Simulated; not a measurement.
# Preparing Na3ScF6 (P2_1/c) as a host crystal, part 2 of 2

Aim: the runs on the perfect crystal Na3ScF6 (P2_1/c) that a defect calculation needs first.

Plane-wave PAW DFPT, PBEsol; dielectric tensors, Born charges and zone-centre modes of the host; PAW set soft_1 (the session's first sound run).

So far. Step 2 (Dielectric tensors of the host): The principal values of the electronic dielectric tensor are 2.06, 2.06 and 2.08. The principal values of the static dielectric tensor are 7.46, 8.00 and 100.93.

## Step 5: Defect free supercell relaxed from displaced atoms

This step: plane-wave PAW DFT, PBEsol; relaxation of the defect-free supercell from random displacements, a test of the host's stability; PAW set soft_1.

Input file pristine.rattled/input.yaml:

```yaml
crystal:
  lattice:
    - [5.5745903132, 5.8100395466, -0.0111476018]
    - [-5.5745903132, 5.8100395466, 0.0111476018]
    - [-5.427540693, 0.0, 8.112055115]
  atoms:
    - { symbol: Na, position: [0.3609340105, 0.0835780108, 0.2607562861] }
    - { symbol: Na, position: [0.8609340105, 0.5835780108, 0.2607562861] }
    - { symbol: Na, position: [0.3335780108, 0.6109340105, 0.2392437139] }
    - { symbol: Na, position: [0.8335780108, 0.1109340105, 0.2392437139] }
    - { symbol: Na, position: [0.1390659895, 0.4164219892, 0.7392437139] }
    - { symbol: Na, position: [0.6390659895, 0.9164219892, 0.7392437139] }
    - { symbol: Na, position: [0.1664219892, 0.8890659895, 0.7607562861] }
    - { symbol: Na, position: [0.6664219892, 0.3890659895, 0.7607562861] }
    - { symbol: Na, position: [0.0, 0.5, 0.0] }
    - { symbol: Na, position: [0.5, 0.0, 0.0] }
    - { symbol: Na, position: [0.25, 0.75, 0.5] }
    - { symbol: Na, position: [0.75, 0.25, 0.5] }
    - { symbol: Sc, position: [0.25, 0.25, 0.5] }
    - { symbol: Sc, position: [0.75, 0.75, 0.5] }
    - { symbol: Sc, position: [0.0, 0.0, 0.0] }
    - { symbol: Sc, position: [0.5, 0.5, 0.0] }
    - { symbol: F, position: [0.0176313354, 0.76652543, 0.5803539239] }
    - { symbol: F, position: [0.5176313354, 0.26652543, 0.5803539239] }
    - { symbol: F, position: [0.01652543, 0.2676313354, 0.9196460761] }
    - { symbol: F, position: [0.51652543, 0.7676313354, 0.9196460761] }
    - { symbol: F, position: [0.4823686646, 0.73347457, 0.4196460761] }
    - { symbol: F, position: [0.9823686646, 0.23347457, 0.4196460761] }
    - { symbol: F, position: [0.48347457, 0.2323686646, 0.0803539239] }
    - { symbol: F, position: [0.98347457, 0.7323686646, 0.0803539239] }
    - { symbol: F, position: [0.1650158865, 0.5137234439, 0.4475864192] }
    - { symbol: F, position: [0.6650158865, 0.0137234439, 0.4475864192] }
    - { symbol: F, position: [0.2637234439, 0.9150158865, 0.0524135808] }
    - { symbol: F, position: [0.7637234439, 0.4150158865, 0.0524135808] }
    - { symbol: F, position: [0.3349841135, 0.9862765561, 0.5524135808] }
    - { symbol: F, position: [0.8349841135, 0.4862765561, 0.5524135808] }
    - { symbol: F, position: [0.2362765561, 0.5849841135, 0.9475864192] }
    - { symbol: F, position: [0.7362765561, 0.0849841135, 0.9475864192] }
    - { symbol: F, position: [0.4131537873, 0.5176531655, 0.7702354708] }
    - { symbol: F, position: [0.9131537873, 0.0176531655, 0.7702354708] }
    - { symbol: F, position: [0.2676531655, 0.1631537873, 0.7297645292] }
    - { symbol: F, position: [0.7676531655, 0.6631537873, 0.7297645292] }
    - { symbol: F, position: [0.0868462127, 0.9823468345, 0.2297645292] }
    - { symbol: F, position: [0.5868462127, 0.4823468345, 0.2297645292] }
    - { symbol: F, position: [0.2323468345, 0.3368462127, 0.2702354708] }
    - { symbol: F, position: [0.7323468345, 0.8368462127, 0.2702354708] }
basis:
  ecutwfc: 420
  xc_grid: 2
hamiltonian:
  xc: pbesol
  pseudopotentials: { kind: paw, paw: { folder: soft_1 }, xc_functional: pbe }
kpoints:
  mp_grid: { grid: [1, 1, 1], shift: [0.25, 0.25, 0.25] }
scf:
  occupations: { method: fermi_dirac, width: 0.01 }
  max_iter: 80
output:
  forces: true
relax:
  f_tol: 0.01
  max_steps: 120
  random_displacement: { amplitude: 0.08, seed: 4830 }
checkpoint:
  write: "../pristine.rattled.run"
  compress: false
  write_wavefunctions: false
  write_every: 100000
```

Run with:

```console
> dft run input.yaml --threads 4 --pin off --max-ram 7536MiB --backend cpu --events-out ev --progress --plain --runs-dir out
```

Numbers of over 12 decimals in the logs are rounded to 6 here.

Log:

```text
[...]
Crystal: 40 atoms, lattice volume = 524.773 Å³
Basis set: ecut = 420 eV, 10279 PW (Γ), exchange–correlation on 108×108×144 points (8 copies of the dense FFT grid, shifted against one another)
Bands: 200, of which v1, the nominal top of the filled ones, is band 160 counted from 1 (159 counted from 0)
Symmetry: 1 space group operations
k-points: 1
[...]
SCF iter   1: F=—  HF=-45467.751353 eV  |F-HF|=—  |Δ(HF+E_count)|=         —  Δρ=1.75e-1  dr2=1.32e2  ethr=3.10e-3  ⟨swp⟩=6.0  Hψ=645  notcnv=0  defer=17
[...]
SCF iter   9: F=-45429.093251 eV  HF=-45429.093251 eV  |F-HF|=6.85e-8  |Δ(HF+E_count)|=   1.54e-6  Δρ=1.27e-5  dr2=1.02e-6  ethr=7.81e-10  ⟨swp⟩=4.0  Hψ=596  notcnv=0
SCF 1 converged in 9 iterations: F = -45429.093251 eV  dr2 = 1.02e-6
[...]
relax step   1: F+E_penalty+E_count = -45429.09325104 eV  Δ(F+E_penalty+E_count) = +0.000e0 eV  max|allowed force component| = 2.133e0 eV/Å  Δτ_max = 0.0000 Å  (9 SCF iters, dr2 threshold 2.50e-6 eV, accepted)
[... the SCF cycles and remarks between the steps are left out from here to the last step ...]
relax step   2: F+E_penalty+E_count = -45429.61717687 eV  Δ(F+E_penalty+E_count) = -5.239e-1 eV  max|allowed force component| = 1.133e0 eV/Å  Δτ_max = 0.0728 Å  (6 SCF iters, dr2 threshold 1.00e-4 eV, accepted)
relax step   3: F+E_penalty+E_count = -45429.82298654 eV  Δ(F+E_penalty+E_count) = -2.058e-1 eV  max|allowed force component| = 1.402e-2 eV/Å  Δτ_max = 0.0746 Å  (6 SCF iters, dr2 threshold 8.03e-5 eV, accepted)
relax step   4: F+E_penalty+E_count = -45429.82298849 eV  Δ(F+E_penalty+E_count) = -1.958e-6 eV  max|allowed force component| = 1.406e-2 eV/Å  Δτ_max = 0.0000 Å  (4 SCF iters, accepted)
relax step   5: F+E_penalty+E_count = -45429.82418706 eV  Δ(F+E_penalty+E_count) = -1.199e-3 eV  max|allowed force component| = 2.064e-3 eV/Å  Δτ_max = 0.0254 Å  (7 SCF iters, accepted)
SCF iter   1: F=—  HF=-45429.826069 eV  |F-HF|=—  |Δ(HF+E_count)|=         —  Δρ=9.66e-4  dr2=2.37e-3  ethr=7.62e-6  ⟨swp⟩=4.0  Hψ=326  notcnv=0  defer=27
[...]
SCF iter   6: F=-45429.824277 eV  HF=-45429.824277 eV  |F-HF|=7.92e-9  |Δ(HF+E_count)|=   1.52e-7  Δρ=3.11e-6  dr2=5.87e-8  ethr=3.13e-11  ⟨swp⟩=4.0  Hψ=627  notcnv=0
SCF 6 converged in 6 iterations: F = -45429.824277 eV  dr2 = 5.87e-8
relax step   6: F+E_penalty+E_count = -45429.82427726 eV  Δ(F+E_penalty+E_count) = -9.020e-5 eV  max|allowed force component| = 2.623e-3 eV/Å  Δτ_max = 0.0110 Å  (6 SCF iters, accepted)
SCF converged after 6 iterations
Free energy (F): -45429.824277 eV
[...]
Internal energy: -45429.824277 eV  (E = F + TS)
E sigma→0 (E₀):  -45429.824277 eV
Fermi energy:    4.500562 eV
[...]
--- Forces (eV/Å), atoms counted from 1 ---
  atom   1  Na    -0.00020709     0.00061822     0.00026856
  atom   2  Na     0.00120677    -0.00016833     0.00102650
  atom   3  Na     0.00062854    -0.00018760     0.00019286
  atom   4  Na    -0.00099716     0.00009715     0.00030318
  atom   5  Na     0.00122714     0.00029237    -0.00091089
  atom   6  Na     0.00063723    -0.00062805    -0.00074489
  atom   7  Na    -0.00034744     0.00109309    -0.00076318
  atom   8  Na    -0.00113339    -0.00039078    -0.00013744
  atom   9  Na    -0.00074863    -0.00003384     0.00182066
  atom  10  Na    -0.00120719    -0.00022181    -0.00012902
  atom  11  Na    -0.00001521     0.00043971    -0.00029029
  atom  12  Na     0.00128440    -0.00002484    -0.00125545
  atom  13  Sc    -0.00079159    -0.00036996    -0.00052810
  atom  14  Sc    -0.00205584     0.00111300     0.00076187
  atom  15  Sc     0.00043701     0.00092343    -0.00002415
  atom  16  Sc     0.00133771    -0.00070614    -0.00141518
  atom  17  F      0.00043331    -0.00032658     0.00036216
  atom  18  F      0.00100619     0.00221848     0.00073676
  atom  19  F      0.00030495    -0.00016411    -0.00028660
  atom  20  F     -0.00114291     0.00121871     0.00038679
  atom  21  F      0.00072103     0.00035604    -0.00133207
  atom  22  F      0.00043660     0.00024368    -0.00045952
  atom  23  F     -0.00046164     0.00018847     0.00069266
  atom  24  F     -0.00074141     0.00114181     0.00002372
  atom  25  F     -0.00006464    -0.00043726    -0.00050718
  atom  26  F     -0.00008694    -0.00111239     0.00041723
  atom  27  F      0.00055188    -0.00050367     0.00076808
  atom  28  F     -0.00070949     0.00098691    -0.00052492
  atom  29  F      0.00036812    -0.00037901     0.00065581
  atom  30  F     -0.00112915    -0.00099224     0.00058738
  atom  31  F      0.00101579    -0.00134509     0.00003592
  atom  32  F     -0.00024276    -0.00015913    -0.00010728
  atom  33  F     -0.00005095    -0.00024470     0.00262158
  atom  34  F     -0.00183599    -0.00076835     0.00136468
  atom  35  F      0.00066248     0.00006473     0.00022986
  atom  36  F      0.00121815    -0.00003346    -0.00196043
  atom  37  F      0.00061172    -0.00046463     0.00041090
  atom  38  F     -0.00125611     0.00022664     0.00037117
  atom  39  F      0.00054574    -0.00013294    -0.00155299
  atom  40  F      0.00058768    -0.00106976    -0.00116168
  max |Σ_I F_I| component: 3.58e-4 eV/Å
--- Relaxed structure (6 steps of the walk, 6 accepted, 0 SCFs on fresh bases) ---
  F+E_penalty+E_count = -45429.82427726 eV   max|allowed force component| = 2.623e-3 eV/Å
  atoms:
    - { symbol: Na, position: [0.359957, 0.084356, 0.261708] }
    - { symbol: Na, position: [0.859983, 0.584506, 0.261790] }
    - { symbol: Na, position: [0.332617, 0.611742, 0.240374] }
    - { symbol: Na, position: [0.832691, 0.111671, 0.240562] }
    - { symbol: Na, position: [0.138165, 0.417206, 0.740492] }
    - { symbol: Na, position: [0.638168, 0.917375, 0.740459] }
    - { symbol: Na, position: [0.165587, 0.889813, 0.761720] }
    - { symbol: Na, position: [0.665517, 0.389840, 0.761843] }
    - { symbol: Na, position: [-0.001131, 0.500750, 0.000812] }
    - { symbol: Na, position: [0.498936, 0.000695, 0.000863] }
    - { symbol: Na, position: [0.249095, 0.750997, 0.500858] }
    - { symbol: Na, position: [0.749152, 0.250992, 0.500949] }
    - { symbol: Sc, position: [0.249092, 0.251079, 0.500755] }
    - { symbol: Sc, position: [0.749108, 0.751076, 0.500773] }
    - { symbol: Sc, position: [-0.001186, 0.000730, 0.000703] }
    - { symbol: Sc, position: [0.498832, 0.500727, 0.000736] }
    - { symbol: F, position: [0.016631, 0.767967, 0.580853] }
    - { symbol: F, position: [0.516642, 0.267856, 0.580904] }
    - { symbol: F, position: [0.014814, 0.268524, 0.920173] }
    - { symbol: F, position: [0.515088, 0.768413, 0.920293] }
    - { symbol: F, position: [0.481447, 0.734627, 0.420476] }
    - { symbol: F, position: [0.981397, 0.234754, 0.420389] }
    - { symbol: F, position: [0.481963, 0.233225, 0.080799] }
    - { symbol: F, position: [0.982224, 0.733125, 0.080992] }
    - { symbol: F, position: [0.164338, 0.514974, 0.447969] }
    - { symbol: F, position: [0.664320, 0.015021, 0.447881] }
    - { symbol: F, position: [0.262566, 0.915818, 0.053163] }
    - { symbol: F, position: [0.762436, 0.415485, 0.052944] }
    - { symbol: F, position: [0.334229, 0.987420, 0.553041] }
    - { symbol: F, position: [0.834370, 0.487490, 0.552945] }
    - { symbol: F, position: [0.234971, 0.585556, 0.948046] }
    - { symbol: F, position: [0.734824, 0.085264, 0.947736] }
    - { symbol: F, position: [0.412041, 0.518633, 0.770850] }
    - { symbol: F, position: [0.912330, 0.018435, 0.770917] }
    - { symbol: F, position: [0.266664, 0.164170, 0.730479] }
    - { symbol: F, position: [0.766685, 0.664220, 0.730498] }
    - { symbol: F, position: [0.085573, 0.983316, 0.230379] }
    - { symbol: F, position: [0.585780, 0.483162, 0.230458] }
    - { symbol: F, position: [0.231334, 0.337735, 0.270968] }
    - { symbol: F, position: [0.731306, 0.837837, 0.270948] }
```

Wall time 10 s (4 threads of Intel Xeon 6975P-C (Granite Rapids), shared host); peak memory 0.97 GiB.

The steps of the relaxation:

```csv
step,energy less that of the first step (eV),largest force component (eV/Å)
1,0.0000,2.1327
2,-0.5239,1.1334
3,-0.7297,0.0140
4,-0.7297,0.0141
5,-0.7309,0.0021
6,-0.7310,0.0026
```

The relaxed structure:

```xyz
40
Lattice="5.5746 5.8100 -0.0111 -5.5746 5.8100 0.0111 -5.4275 0.0000 8.1121" Properties=species:S:1:pos:R:3 pbc="T T T"
Na    0.1159    2.5815    2.1199
Na    0.1148    8.3925    2.1206
Na   -2.8606    5.4868    1.9530
Na    2.7137    5.4868    1.9434
Na   -5.5746    3.2267    6.0100
Na   -5.5753    9.0378    6.0098
Na   -8.1715    6.1319    6.1872
Na   -2.5981    6.1317    6.1770
Na   -2.8022    2.9028    0.0122
Na    2.7728    2.9029    0.0014
Na   -5.5163    5.8106    4.0686
Na    0.0581    5.8109    4.0582
Sc   -2.7289    2.9060    4.0622
Sc   -2.7289    8.7161    4.0623
Sc   -0.0145   -0.0026    0.0057
Sc   -0.0146    5.8075    0.0060
F    -7.3410    4.5585    4.7203
F    -1.7660    4.5580    4.7096
F    -6.4086    1.6462    7.4673
F    -6.4071    7.4572    7.4683
F    -3.6935    7.0654    3.4137
F     1.8806    7.0659    3.4019
F     0.9481    4.1553    0.6527
F     0.9490    9.9662    0.6542
F    -4.3860    3.9468    3.6379
F     1.1887    3.9470    3.6260
F    -3.9302    6.8465    0.4385
F     1.6468    6.8438    0.4256
F    -6.6429    7.6788    4.4936
F    -1.0674    7.6801    4.4817
F    -7.0999    4.7673    7.6945
F    -1.5228    4.7647    7.6808
F    -4.7780    5.4073    6.2544
F     0.7989    5.4078    6.2438
F    -3.3933    2.5032    5.9245
F    -3.3936    8.3136    5.9247
F    -6.2549    6.2103    1.8789
F    -0.6788    6.2106    1.8683
F    -2.0638    3.3063    2.1993
F    -2.0645    9.1168    2.1991
```

The relaxation ends 18 meV an atom lower than the displaced start, with a largest force component of 0.0026 eV/Å.

## Step 6: Outcome

```
electronic dielectric constant                                       : principal values (2.06, 2.06, 2.08)
static dielectric constant                                           : principal values (7.46, 8.00, 100.93)
gap on the k-mesh of the response run (PBEsol)                       : 6.95 eV
symmetric supercell less the displaced and relaxed one               : 0.000 eV
energy an atom at one point at (¼, ¼, ¼) less that on the dense mesh : 0.000 eV
```

In words: Step 5: The energy fell by 0.731 eV from the randomly displaced start; against the sites as typed, F32 ends farthest off, by 0.01 Å, once the mean shift is taken out. The displaced cell ends within 0.01 eV of the symmetric one, so no lower structure shows in this supercell. The k-mesh can miss the band edges, so this gap is an upper bound at this level. All at zero temperature.

[Logs are printed without paths, hosts, clocks, repeated set-up lines and the standing remarks that a program may print on its own settings, such as how far it seeks lower states.]

[Hosts, paths, dates, database ids (printed as entryN), source tags and the programs' standing remarks are cut or masked in the printed files.]

[Runs of the host that timed out are not shown.]

[For some hosts the program warned that the k-mesh of the response run may be too coarse for force constants and the static dielectric constant; such warnings are not always shown.]
